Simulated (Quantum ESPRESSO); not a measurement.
**SrCl2 (Fm-3m): functionals and potentials for phonons**

How much do the vibrations of SrCl2 (Fm-3m) move from one level of theory to another?

Main program and level: Quantum ESPRESSO 7.5; DFT LDA, scalar-relativistic, plane waves, PseudoDojo norm-conserving pseudopotentials.

## Step 1: The structure

It takes space group Fm-3m (No. 225, cubic). Conventional cell: a = 6.977 Å, b = 6.977 Å, c = 6.977 Å, α = 90.00°, β = 90.00°, γ = 90.00°. Nearest to Sr lie 8 Cl at 3.02 Å. Cl has 4 Sr at 3.02 Å nearest. Farther neighbours and most contacts between anions are not listed.

## Step 2: A first look

A cheap run with smearing and empty bands tells whether the crystal has a gap, which decides between fixed occupations and smearing later on.

The input, probe.in:

```
 &control
    calculation='scf',
    prefix='x',
    outdir='./tmp',
    pseudo_dir='./pseudo',
    tprnfor=.true.,
    tstress=.true.,
    verbosity='high',
 /
 &system
    ibrav=0,
    nat=3,
    ntyp=2,
    ecutwfc=68.0,
    occupations='smearing',
    smearing='gaussian',
    degauss=0.01,
 /
 &electrons
    conv_thr=1.0d-07,
    mixing_beta=0.7,
    electron_maxstep=100,
 /
ATOMIC_SPECIES
 Sr     87.6200  Sr.upf
 Cl     35.4500  Cl.upf
CELL_PARAMETERS angstrom
     0.000000000    3.488350000    3.488350000
     3.488350000    0.000000000    3.488350000
     3.488350000    3.488350000    0.000000000
ATOMIC_POSITIONS crystal
 Sr     0.000000000   0.000000000   0.000000000
 Cl     0.250000000   0.250000000   0.250000000
 Cl     0.750000000   0.750000000   0.750000000
K_POINTS automatic
 4 4 4 0 0 0
```

Launch:

```
$ OMP_NUM_THREADS=1 mpirun -n 4 pw.x -nk 4 -in probe.in > probe.out
```

Output:

```text
[banners, grids, parts of the stress and lines that vanish by symmetry left out]
Program PWSCF v.7.5
     Message from routine setup:
     using ibrav=0 with symmetry is DISCOURAGED, use correct ibrav instead
[...]
kinetic-energy cutoff     =      68.0000  Ry
     charge density cutoff     =     272.0000  Ry
     scf convergence threshold =      1.0E-07
[...]
Exchange-correlation= SLA  PW   NOGX NOGC
                           (   1   4   0   0   0   0   0)
[...]
48 Sym. Ops., with inversion, found
[...]
(     0          1          0      )
                  (     0          0          1      )
[...]
( -0.0000000  1.0000000  0.0000000 )
                  ( -0.0000000  0.0000000  1.0000000 )
[...]
(     1          0         -1      )
                  (     0          0         -1      )
[...]
(    -1          1          0      )
                  (     0          1         -1      )
[...]
( -1.0000000  0.0000000 -0.0000000 )
                  ( -0.0000000  1.0000000 -0.0000000 )
[...]
number of k points=     8  Gaussian smearing, width (Ry)=  0.0100
[...]
End of self-consistent calculation
[...]
the Fermi energy is     4.6284 ev
!    total energy              =    -134.69796268 Ry
[...]
convergence has been achieved in   7 iterations
[...]
atom    1 type  1   force =     0.00000000    0.00000000    0.00000000
     atom    2 type  2   force =    -0.00000000    0.00000000    0.00000000
     atom    3 type  2   force =     0.00000000   -0.00000000   -0.00000000
[...]
Total force =     0.000000     Total SCF correction =     0.000000
[...]
total   stress  (Ry/bohr**3)                   (kbar)     P=      -28.76
[...]
XML data file, charge density, pseudopotentials, collected wavefunctions

   JOB DONE.
```

Run time: 6.3 s. Hardware: 4 MPI ranks of Intel Xeon at 2.70GHz, shared host; 24 s of CPU time.

Numbers from this step:

```
volume per atom   : 28.30 Å³
pressure          : -2.876 GPa
gap on the k-mesh : 4.881 eV
```

A gap of 4.9 eV opens on this mesh, so the crystal is taken as an insulator; the start stands at -2.9 GPa.

## Step 3: Relaxation

The relaxation runs at a cutoff a fifth above that of the response, since stress converges more slowly with the basis than frequencies do. Forces and stress are brought to rest with tight thresholds.

The input, relax.in:

```
 &control
    calculation='vc-relax',
    prefix='x',
    outdir='./tmp',
    pseudo_dir='./pseudo',
    tprnfor=.true.,
    tstress=.true.,
    forc_conv_thr=2.0d-05,
    etot_conv_thr=1.0d-07,
    nstep=40,
 /
 &system
    ibrav=0,
    nat=3,
    ntyp=2,
    ecutwfc=82,
    occupations='fixed',
    nbnd=14,
 /
 &electrons
    conv_thr=1.0d-11,
    mixing_beta=0.7,
    electron_maxstep=100,
 /
 &ions
 /
 &cell
    press_conv_thr=0.2,
 /
ATOMIC_SPECIES
 Sr     87.6200  Sr.upf
 Cl     35.4500  Cl.upf
CELL_PARAMETERS angstrom
     0.000000000    3.488350000    3.488350000
     3.488350000    0.000000000    3.488350000
     3.488350000    3.488350000    0.000000000
ATOMIC_POSITIONS crystal
 Sr     0.000000000   0.000000000   0.000000000
 Cl     0.250000000   0.250000000   0.250000000
 Cl     0.750000000   0.750000000   0.750000000
K_POINTS automatic
 6 6 6 0 0 0
```

Launch:

```
$ OMP_NUM_THREADS=1 mpirun -n 4 pw.x -nk 4 -in relax.in > relax.out
```

Output:

```text
[banners, grids, parts of the stress and lines that vanish by symmetry left out]
[banner, memory and clock lines left out]
Program PWSCF v.7.5

[...]
kinetic-energy cutoff     =      82.0000  Ry
     charge density cutoff     =     328.0000  Ry
     scf convergence threshold =      1.0E-11
[...]
energy convergence thresh.=      1.0E-07
     force convergence thresh. =      2.0E-05
     press convergence thresh. =      2.0E-01
     Exchange-correlation= SLA  PW   NOGX NOGC
                           (   1   4   0   0   0   0   0)
[...]
48 Sym. Ops., with inversion, found
[...]
number of k points=    16
[...]
End of self-consistent calculation
[...]
highest occupied, lowest unoccupied level (ev):     2.9005    7.7817
!    total energy              =    -134.69799361 Ry
[...]
convergence has been achieved in  11 iterations
[...]
atom    1 type  1   force =     0.00000000    0.00000000   -0.00000000
     atom    2 type  2   force =     0.00000000    0.00000000   -0.00000000
     atom    3 type  2   force =    -0.00000000   -0.00000000    0.00000000
     Total force =     0.000000     Total SCF correction =     0.000000
[...]
total   stress  (Ry/bohr**3)                   (kbar)     P=      -28.67
[...]
number of bfgs steps    =   0
[...]
CELL_PARAMETERS (angstrom)
[...]
ATOMIC_POSITIONS (crystal)
Sr              -0.0000000000       -0.0000000000        0.0000000000
Cl               0.2500000000        0.2500000000        0.2500000000
Cl               0.7500000000        0.7500000000        0.7500000000
[...]
New effective cutoffs (rho, wfc):  331.19   82.80
[...]
End of self-consistent calculation
[...]
highest occupied, lowest unoccupied level (ev):     3.0421    7.9785
!    total energy              =    -134.69948834 Ry
[...]
convergence has been achieved in   7 iterations
[...]
atom    1 type  1   force =    -0.00000000    0.00000000    0.00000000
     atom    2 type  2   force =    -0.00000000   -0.00000000    0.00000000
     atom    3 type  2   force =     0.00000000    0.00000000    0.00000000
     Total force =     0.000000     Total SCF correction =     0.000000
[...]
total   stress  (Ry/bohr**3)                   (kbar)     P=      -24.04
[...]
number of bfgs steps    =   1
[...]
WARNING: bfgs curvature condition failed, Theta= 0.964
[...]
CELL_PARAMETERS (angstrom)
[...]
ATOMIC_POSITIONS (crystal)
Sr               0.0000000000        0.0000000000       -0.0000000000
[...]
New effective cutoffs (rho, wfc):  336.10   84.03
[...]
End of self-consistent calculation
[...]
highest occupied, lowest unoccupied level (ev):     3.2606    8.2810
!    total energy              =    -134.70119137 Ry
[...]
convergence has been achieved in   7 iterations
[...]
atom    1 type  1   force =     0.00000000    0.00000000    0.00000000
     atom    2 type  2   force =    -0.00000000    0.00000000    0.00000000
     atom    3 type  2   force =     0.00000000    0.00000000   -0.00000000
     Total force =     0.000000     Total SCF correction =     0.000000
[...]
total   stress  (Ry/bohr**3)                   (kbar)     P=      -16.38
[...]
number of bfgs steps    =   2
[...]
CELL_PARAMETERS (angstrom)
[...]
ATOMIC_POSITIONS (crystal)
[...]
New effective cutoffs (rho, wfc):  345.47   86.37
[...]
End of self-consistent calculation
[...]
highest occupied, lowest unoccupied level (ev):     3.6835    8.7862
!    total energy              =    -134.70246386 Ry
[...]
convergence has been achieved in   7 iterations
[...]
atom    1 type  1   force =     0.00000000    0.00000000    0.00000000
     atom    2 type  2   force =     0.00000000   -0.00000000   -0.00000000
     atom    3 type  2   force =    -0.00000000    0.00000000    0.00000000
     Total force =     0.000000     Total SCF correction =     0.000000
[...]
total   stress  (Ry/bohr**3)                   (kbar)     P=        0.24
[...]
number of bfgs steps    =   4
[...]
CELL_PARAMETERS (angstrom)
[...]
ATOMIC_POSITIONS (crystal)
[...]
New effective cutoffs (rho, wfc):  345.34   86.34
[...]
End of self-consistent calculation
[...]
highest occupied, lowest unoccupied level (ev):     3.6777    8.7809
!    total energy              =    -134.70246409 Ry
[...]
convergence has been achieved in   5 iterations
[...]
atom    1 type  1   force =    -0.00000000    0.00000000   -0.00000000
     atom    2 type  2   force =     0.00000000   -0.00000000   -0.00000000
     atom    3 type  2   force =    -0.00000000    0.00000000   -0.00000000
     Total force =     0.000000     Total SCF correction =     0.000000
[...]
total   stress  (Ry/bohr**3)                   (kbar)     P=       -0.00
[...]
number of bfgs steps    =   5
[...]
small trust_radius: resetting bfgs history
[...]
CELL_PARAMETERS (angstrom)
[...]
ATOMIC_POSITIONS (crystal)
[...]
New effective cutoffs (rho, wfc):  345.35   86.34
[...]
End of self-consistent calculation
[...]
highest occupied, lowest unoccupied level (ev):     3.6777    8.7809
!    total energy              =    -134.70246409 Ry
[...]
convergence has been achieved in   2 iterations
[...]
atom    1 type  1   force =     0.00000000    0.00000000    0.00000000
     atom    2 type  2   force =     0.00000000    0.00000000    0.00000000
     atom    3 type  2   force =     0.00000000    0.00000000    0.00000000
     Total force =     0.000000     Total SCF correction =     0.000000
[...]
total   stress  (Ry/bohr**3)                   (kbar)     P=       -0.00
[...]
bfgs converged in   7 scf cycles and   6 bfgs steps
[...]
End of BFGS Geometry Optimization
     Final enthalpy           =    -134.7024640904 Ry
     File ./tmp/x.bfgs deleted, as requested
[...]
CELL_PARAMETERS (angstrom)
[...]
ATOMIC_POSITIONS (crystal)
[...]
Cl               0.2500000000        0.2500000000        0.2500000000
Cl               0.7500000000        0.7500000000        0.7500000000
[...]
Final scf calculation at the relaxed structure.
[...]
kinetic-energy cutoff     =      82.0000  Ry
     charge density cutoff     =     328.0000  Ry
     scf convergence threshold =      1.0E-13
[...]
press convergence thresh. =      2.0E-01
     Exchange-correlation= SLA  PW   NOGX NOGC
                           (   1   4   0   0   0   0   0)
[...]
48 Sym. Ops., with inversion, found
[...]
number of k points=    16
[...]
c_bands:  2 eigenvalues not converged
[...]
End of self-consistent calculation
[...]
highest occupied, lowest unoccupied level (ev):     3.6777    8.7809
!    total energy              =    -134.70245609 Ry
[...]
convergence has been achieved in  11 iterations
[...]
atom    1 type  1   force =     0.00000000   -0.00000000    0.00000000
     atom    2 type  2   force =     0.00000000   -0.00000000    0.00000000
     atom    3 type  2   force =    -0.00000000    0.00000000   -0.00000000
     Total force =     0.000000     Total SCF correction =     0.000000
[...]
total   stress  (Ry/bohr**3)                   (kbar)     P=       -0.01
[...]
XML data file, charge density, pseudopotentials, collected wavefunctions
```

The job ended after 67 s (4 MPI ranks).

The steps of the relaxation:

```
step  energy less that of the first step (eV)  largest force (eV/Å)  pressure (GPa)  volume (Å³)
   1                                   0.0000                0.0000           -2.87        84.90
   2                                  -0.0203                0.0000           -2.40        83.66
   3                                  -0.0435                0.0000           -1.64        81.83
   4                                  -0.0603                0.0000           -0.31        79.14
   5                                  -0.0608                0.0000            0.02        78.53
   6                                  -0.0608                0.0000            0.00        78.57
   7                                  -0.0608                0.0000            0.00        78.57
   8                                  -0.0607                0.0000            0.00        78.57
```

```
conventional cell, symmetrised  before  after  change
                         a (Å)   6.977  6.799  -2.5 %
                         b (Å)   6.977  6.799  -2.5 %
                         c (Å)   6.977  6.799  -2.5 %
              volume (Å³/atom)   28.30  26.19  -7.5 %
```

The relaxed structure:

```xyz
3
Lattice="0.0000 3.3994 3.3994 3.3994 0.0000 3.3994 3.3994 3.3994 0.0000" Properties=species:S:1:pos:R:3 pbc="T T T"
Sr    0.0000    0.0000    0.0000
Cl    1.6997    1.6997    1.6997
Cl    5.0992    5.0992    5.0992
```

The last row of the table of steps is pw.x's closing run on a basis chosen anew for the final cell, so its energy can jump.

This step gave:

```
volume per atom   : 26.19 Å³
pressure          : -0.001 GPa
gap on the k-mesh : 5.103 eV
```

The volume changes by -7.5 % from the cell with which this run began.

## Step 4: Self-consistent run for the response

Perturbation theory inherits every error of the wavefunctions, so the threshold is set near the limit of the arithmetic. With a gap, occupations are fixed, which also allows the response to an electric field.

The input, scf.in:

```
 &control
    calculation='scf',
    prefix='x',
    outdir='./tmp',
    pseudo_dir='./pseudo',
    tprnfor=.true.,
    tstress=.true.,
 /
 &system
    ibrav=0,
    nat=3,
    ntyp=2,
    ecutwfc=68.0,
    occupations='fixed',
    nbnd=14,
 /
 &electrons
    conv_thr=1.0d-12,
    mixing_beta=0.7,
    electron_maxstep=100,
 /
ATOMIC_SPECIES
 Sr     87.6200  Sr.upf
 Cl     35.4500  Cl.upf
CELL_PARAMETERS angstrom
     0.000000000    3.399443872    3.399443872
     3.399443872    0.000000000    3.399443872
     3.399443872    3.399443872    0.000000000
ATOMIC_POSITIONS crystal
 Sr     0.000000000   0.000000000   0.000000000
 Cl     0.250000000   0.250000000   0.250000000
 Cl     0.750000000   0.750000000   0.750000000
K_POINTS automatic
 6 6 6 0 0 0
```

Launch:

```
$ OMP_NUM_THREADS=1 mpirun -n 4 pw.x -nk 4 -in scf.in > scf.out
```

Output:

```text
[banners, grids, parts of the stress and lines that vanish by symmetry left out]
[banner, memory and clock lines left out]
Program PWSCF v.7.5

[...]
kinetic-energy cutoff     =      68.0000  Ry
     charge density cutoff     =     272.0000  Ry
     scf convergence threshold =      1.0E-12
[...]
Exchange-correlation= SLA  PW   NOGX NOGC
                           (   1   4   0   0   0   0   0)
[...]
48 Sym. Ops., with inversion, found
[...]
number of k points=    16
[...]
End of self-consistent calculation
[...]
highest occupied, lowest unoccupied level (ev):     3.6777    8.7810
!    total energy              =    -134.70243084 Ry
[...]
convergence has been achieved in  11 iterations
[...]
atom    1 type  1   force =    -0.00000000    0.00000000   -0.00000000
     atom    2 type  2   force =     0.00000000   -0.00000000    0.00000000
     atom    3 type  2   force =    -0.00000000    0.00000000   -0.00000000
     Total force =     0.000000     Total SCF correction =     0.000000
[...]
total   stress  (Ry/bohr**3)                   (kbar)     P=       -0.03
[...]
XML data file, charge density, pseudopotentials, collected wavefunctions
```

The job ended after 9.9 s (4 MPI ranks).

This step gave:

* pressure: -0.003000 GPa

The cell stands at -0.0030 GPa, close enough for phonons.

(Part 1 of 4 ends here.)

[Host names and launcher messages were left out of these logs when they were recorded.]

[Logs are printed without paths, hosts, clocks, repeated set-up lines and the standing remarks that a program may print on its own settings, such as how far it seeks lower states.]

[Hosts, paths, dates, database ids (printed as entryN), source tags and the programs' standing remarks are cut or masked in the printed files.]
